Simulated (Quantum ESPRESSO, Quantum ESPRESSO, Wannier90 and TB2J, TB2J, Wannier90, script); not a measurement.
**MnPt3: a test of exchange couplings that could not be completed**

Aim: exchange couplings of MnPt3 from a Wannier model, and a test of them on the energies of other orders.

Program: Quantum ESPRESSO, Wannier90 and TB2J. Level of theory: PBE, plane waves, collinear spins. Results are calculated unless marked as measured.

Report form: the programs' logs are mostly left out.

## Step 1: Set-up

It takes space group Pm-3m (No. 221, cubic). Conventional cell: a = 3.900 Å, b = 3.900 Å, c = 3.900 Å, α = 90.00°, β = 90.00°, γ = 90.00°. Nearest to Mn lie 12 Pt at 2.76 Å. Pt has 4 Mn at 2.76 Å and 8 Pt at 2.76 Å nearest. Farther neighbours are not listed.

The cell is taken from the Crystallography Open Database. 

## Step 2: Collinear state

Isotropic couplings come from the two spin channels of a collinear state, so this run has no spin–orbit coupling. It also sets the energy scale for the windows.

Starting order: parallel moments.

The input, scf.in:

```
&control
  calculation = 'scf', prefix = 'w', outdir = './tmp', pseudo_dir = './pseudo'
/
&system
  ibrav = 0, nat = 4, ntyp = 2
  ecutwfc = 72
  occupations = 'smearing', smearing = 'fd', degauss = 0.003675
  nbnd = 55
  nspin = 2
  starting_magnetization(1) = 0.350
/
&electrons
  conv_thr = 1e-09, mixing_beta = 0.4, mixing_mode = 'plain', electron_maxstep = 100
/
CELL_PARAMETERS angstrom
 3.90000000 0.00000000 0.00000000
 0.00000000 3.90000000 0.00000000
 0.00000000 0.00000000 3.90000000
ATOMIC_SPECIES
 Mn 1.0 Mn.upf
 Pt 1.0 Pt.upf
ATOMIC_POSITIONS crystal
 Mn 0.00000000 0.00000000 0.00000000
 Pt 0.00000000 0.50000000 0.50000000
 Pt 0.50000000 0.00000000 0.50000000
 Pt 0.50000000 0.50000000 0.00000000
K_POINTS automatic
 5 5 5 0 0 0
```

Started as:

```console
$ OMP_NUM_THREADS=1 mpirun -n 4 pw.x -nk 4 -in scf.in > scf.out
```

Elapsed: 20 s, on 4 MPI ranks of Arm Neoverse V2, shared host.

This step gave:

```yaml
fermi_energy: 21.57 eV
magnetization: 4.29 μB
absolute_magnetization: 4.52 μB
```

Spin moment in the sphere by atom:

```
atom  spin moment in the sphere (μB)
 Mn1                            3.81
 Pt2                            0.15
 Pt3                            0.15
 Pt4                            0.15
```

The run ends ferromagnetic, in the typed pattern.

## Step 3: Non-self-consistent run

This interface needs every point of a uniform mesh, without symmetry, and many empty states for the outer window.

The input, nscf.in:

```
&control
  calculation = 'nscf', prefix = 'w', outdir = './tmp', pseudo_dir = './pseudo', verbosity = 'low'
/
&system
  ibrav = 0, nat = 4, ntyp = 2
  ecutwfc = 72
  occupations = 'smearing', smearing = 'fd', degauss = 0.003675
  nbnd = 90
  nspin = 2
  starting_magnetization(1) = 0.350
  nosym = .true., noinv = .true.
/
&electrons
  conv_thr = 1e-09, mixing_beta = 0.4, mixing_mode = 'plain', electron_maxstep = 100, diago_full_acc = .true.
/
CELL_PARAMETERS angstrom
 3.90000000 0.00000000 0.00000000
 0.00000000 3.90000000 0.00000000
 0.00000000 0.00000000 3.90000000
ATOMIC_SPECIES
 Mn 1.0 Mn.upf
 Pt 1.0 Pt.upf
ATOMIC_POSITIONS crystal
 Mn 0.00000000 0.00000000 0.00000000
 Pt 0.00000000 0.50000000 0.50000000
 Pt 0.50000000 0.00000000 0.50000000
 Pt 0.50000000 0.50000000 0.00000000
K_POINTS crystal
27
 0.0000000000 0.0000000000 0.0000000000 0.03703704
 0.0000000000 0.0000000000 0.3333333333 0.03703704
 0.0000000000 0.0000000000 0.6666666667 0.03703704
 ... (the rest of the uniform mesh)
```

Started as:

```console
$ OMP_NUM_THREADS=1 mpirun -n 4 pw.x -nk 4 -in nscf.in > nscf.out
```

The job ended after 70 s (4 MPI ranks).

## Step 4: The interface to Wannier90, spin up

Overlaps and projections are written for Wannier90; the same call with spin_component = 'down' serves the other channel.

The input, pw2wan.in:

```
&inputpp
  outdir = './tmp', prefix = 'w', seedname = 'w_up'
  write_mmn = .true., write_amn = .true., spin_component = 'up'
/
```

Started as:

```console
$ OMP_NUM_THREADS=1 mpirun -n 4 pw2wannier90.x -in pw2wan.in > pw2wannier90_up.out
```

Run time: 12 s. Hardware: 4 MPI ranks.

## Step 5: Wannier90, spin up

The subspace is chosen for smoothness across the zone with the frozen states kept; with no localisation steps the functions are the projections of the trial orbitals on that subspace.

The input, w_up.win:

```
num_wann = 36
num_bands = 74
exclude_bands = 1-16
dis_win_max = 64.86
dis_froz_max = 23.57
dis_num_iter = 200
dis_conv_tol = 1e-7
dis_mix_ratio = 0.8
num_iter = 0
conv_tol = 1e-6
conv_window = 4
num_print_cycles = 50
guiding_centres = true
write_hr = true
write_xyz = true
begin projections
f=0.000000,0.000000,0.000000:s;p;d
f=0.000000,0.500000,0.500000:s;p;d
f=0.500000,0.000000,0.500000:s;p;d
f=0.500000,0.500000,0.000000:s;p;d
end projections
begin unit_cell_cart
ang
 3.90000000 0.00000000 0.00000000
 0.00000000 3.90000000 0.00000000
 0.00000000 0.00000000 3.90000000
end unit_cell_cart
begin atoms_frac
Mn 0.00000000 0.00000000 0.00000000
Pt 0.00000000 0.50000000 0.50000000
Pt 0.50000000 0.00000000 0.50000000
Pt 0.50000000 0.50000000 0.00000000
end atoms_frac
mp_grid = 3 3 3
begin kpoints
 0.0000000000 0.0000000000 0.0000000000
 0.0000000000 0.0000000000 0.3333333333
 0.0000000000 0.0000000000 0.6666666667
 ... (the rest of the uniform mesh)
end kpoints
```

Started as:

```console
$ OMP_NUM_THREADS=1 mpirun -n 4 wannier90.x w_up > wannier90_up.out
```

Numbers from this step:

```yaml
gauge_invariant_spread: 25.22 Å²
diagonal_spread: 0 Å²
off_diagonal_spread: 18.20 Å²
total_spread: 43.42 Å²
```

Interpolated by postw90 (geninterp) along a path through the zone, the model misses the run's bands near the Fermi energy by 53 meV r.m.s. (330 meV at most).

## Step 6: Wannier90, spin down

w_dn.win is the same file as w_up.win; the overlaps are those of the other spin channel.

Started as:

```console
$ OMP_NUM_THREADS=1 mpirun -n 4 wannier90.x w_dn > wannier90_dn.out
```

Read from the output:

- gauge-invariant spread: 26.20 Å²
- diagonal spread: 0 Å²
- off-diagonal spread: 18.87 Å²
- total spread: 45.07 Å²

Interpolated by postw90 (geninterp) along a path through the zone, the model misses the run's bands near the Fermi energy by 72 meV r.m.s. (551 meV at most).

## Step 7: Couplings by TB2J

Started as:

```console
$ OMP_NUM_THREADS=1 wann2J.py --posfile POSCAR --efermi 21.5651 --kmesh 7 7 7 --elements Mn --prefix_up w_up --prefix_down w_dn --emin -10.9 --nz 60 --rcut 8 --np 1 --output_path TB2J_results > tb2j.out
```

The first shells as TB2J gives them (meV; mean, least and largest), not tested:

| pair | distance (Å) | pairs | mean | least | largest |
| --- | --- | --- | --- | --- | --- |
| Mn-Mn | 3.900 | 6 | 7.91 | 7.91 | 7.91 |
| Mn-Mn | 5.515 | 12 | -0.522 | -0.532 | -0.510 |
| Mn-Mn | 6.755 | 8 | 2.16 | 2.16 | 2.16 |

## Step 8: Order ferro +

The input, order.in:

```
&control
  calculation = 'scf', prefix = 'w', outdir = './tmp', pseudo_dir = './pseudo'
/
&system
  ibrav = 0, nat = 4, ntyp = 2
  ecutwfc = 72
  occupations = 'smearing', smearing = 'fd', degauss = 0.003675
  nspin = 2
  starting_magnetization(1) = 0.350
/
&electrons
  conv_thr = 1e-07, mixing_beta = 0.25, mixing_mode = 'local-TF', electron_maxstep = 100
/
CELL_PARAMETERS angstrom
 3.90000000 0.00000000 0.00000000
 0.00000000 3.90000000 0.00000000
 0.00000000 0.00000000 3.90000000
ATOMIC_SPECIES
 Mn 1.0 Mn.upf
 Pt 1.0 Pt.upf
ATOMIC_POSITIONS crystal
 Mn 0.00000000 0.00000000 0.00000000
 Pt 0.00000000 0.50000000 0.50000000
 Pt 0.50000000 0.00000000 0.50000000
 Pt 0.50000000 0.50000000 0.00000000
K_POINTS automatic
 8 8 8 0 0 0
```

Started as:

```console
$ OMP_NUM_THREADS=1 mpirun -n 4 pw.x -nk 4 -in order.in > order.out
```

It took 39 s on 4 MPI ranks.

The run ends ferromagnetic, with a largest moment of 3.81 μB and -0.020 eV an atom from the first run.

## Step 9: Order antiferro q=(1/2,1/2,1/2) +−

The input, order.in:

```
&control
  calculation = 'scf', prefix = 'w', outdir = './tmp', pseudo_dir = './pseudo'
/
&system
  ibrav = 0, nat = 8, ntyp = 3
  ecutwfc = 72
  occupations = 'smearing', smearing = 'fd', degauss = 0.003675
  nspin = 2
  starting_magnetization(1) = 0.350
  starting_magnetization(2) = -0.350
/
&electrons
  conv_thr = 1e-07, mixing_beta = 0.25, mixing_mode = 'local-TF', electron_maxstep = 100
/
CELL_PARAMETERS angstrom
 7.80000000 0.00000000 0.00000000
 3.90000000 3.90000000 0.00000000
 3.90000000 0.00000000 3.90000000
ATOMIC_SPECIES
 Mn1 1.0 Mn.upf
 Mn2 1.0 Mn.upf
 Pt 1.0 Pt.upf
ATOMIC_POSITIONS crystal
 Mn1 0.00000000 0.00000000 0.00000000
 Mn2 0.50000000 0.00000000 0.00000000
 Pt 0.50000000 0.50000000 0.50000000
 Pt 0.00000000 0.50000000 0.50000000
 Pt 0.00000000 0.00000000 0.50000000
 Pt 0.50000000 0.00000000 0.50000000
 Pt 0.00000000 0.50000000 0.00000000
 Pt 0.50000000 0.50000000 0.00000000
K_POINTS automatic
 8 8 8 0 0 0
```

The job ended after 4.5 min (4 MPI ranks; 18 min of CPU time).

The run ends antiferromagnetic, with a largest moment of 3.79 μB and 0.032 eV an atom from the first run.

## Step 10: Order antiferro q=(0,1/2,1/2) +−

This run holds the same structure in another cell (a 7.800 → 3.900 Å, b 5.515 → 7.800 Å, α 60.0 → 45.0°, β 45.0 → 90.0°, γ 45.0 → 90.0°).

The input, order.in:

```
&control
  calculation = 'scf', prefix = 'w', outdir = './tmp', pseudo_dir = './pseudo'
/
&system
  ibrav = 0, nat = 8, ntyp = 3
  ecutwfc = 72
  occupations = 'smearing', smearing = 'fd', degauss = 0.003675
  nspin = 2
  starting_magnetization(1) = 0.350
  starting_magnetization(2) = -0.350
/
&electrons
  conv_thr = 1e-07, mixing_beta = 0.25, mixing_mode = 'local-TF', electron_maxstep = 100
/
CELL_PARAMETERS angstrom
 3.90000000 0.00000000 0.00000000
 0.00000000 7.80000000 0.00000000
 0.00000000 3.90000000 3.90000000
ATOMIC_SPECIES
 Mn1 1.0 Mn.upf
 Mn2 1.0 Mn.upf
 Pt 1.0 Pt.upf
ATOMIC_POSITIONS crystal
 Mn1 0.00000000 0.00000000 0.00000000
 Mn2 0.00000000 0.50000000 0.00000000
 Pt 0.00000000 0.00000000 0.50000000
 Pt 0.00000000 0.50000000 0.50000000
 Pt 0.50000000 0.75000000 0.50000000
 Pt 0.50000000 0.25000000 0.50000000
 Pt 0.50000000 0.25000000 0.00000000
 Pt 0.50000000 0.75000000 0.00000000
K_POINTS automatic
 8 8 8 0 0 0
```

Elapsed: 9.5 min, on 4 MPI ranks; 38 min of CPU time.

The run ends antiferromagnetic, with a largest moment of 3.80 μB and -0.012 eV an atom from the first run.

## Step 11: Summary of results

```json
{
 "test of the couplings": "not completed"
}
```

**Reading.** The Wannier model misses the run's bands near the Fermi energy by more than the limits of 50 meV r.m.s. or 400 meV, so its couplings aren't tested.

[Logs and program files are shortened in this print: banners, set-up blocks, solver, clock and traceback lines can be left out without a mark of their own.]

[Logs are printed without paths, hosts, clocks, repeated set-up lines and the standing remarks that a program may print on its own settings, such as how far it seeks lower states.]

[Hosts, paths, dates, database ids (printed as entryN), source tags and the programs' standing remarks are cut or masked in the printed files.]

[Where a cell is said to come from a database of computed structures, the database is the Materials Project.]

[Lattice constants of own cells that a recipe calls measured were typed without a cited source.]

[This study's Quantum ESPRESSO runs used version 7.5.]
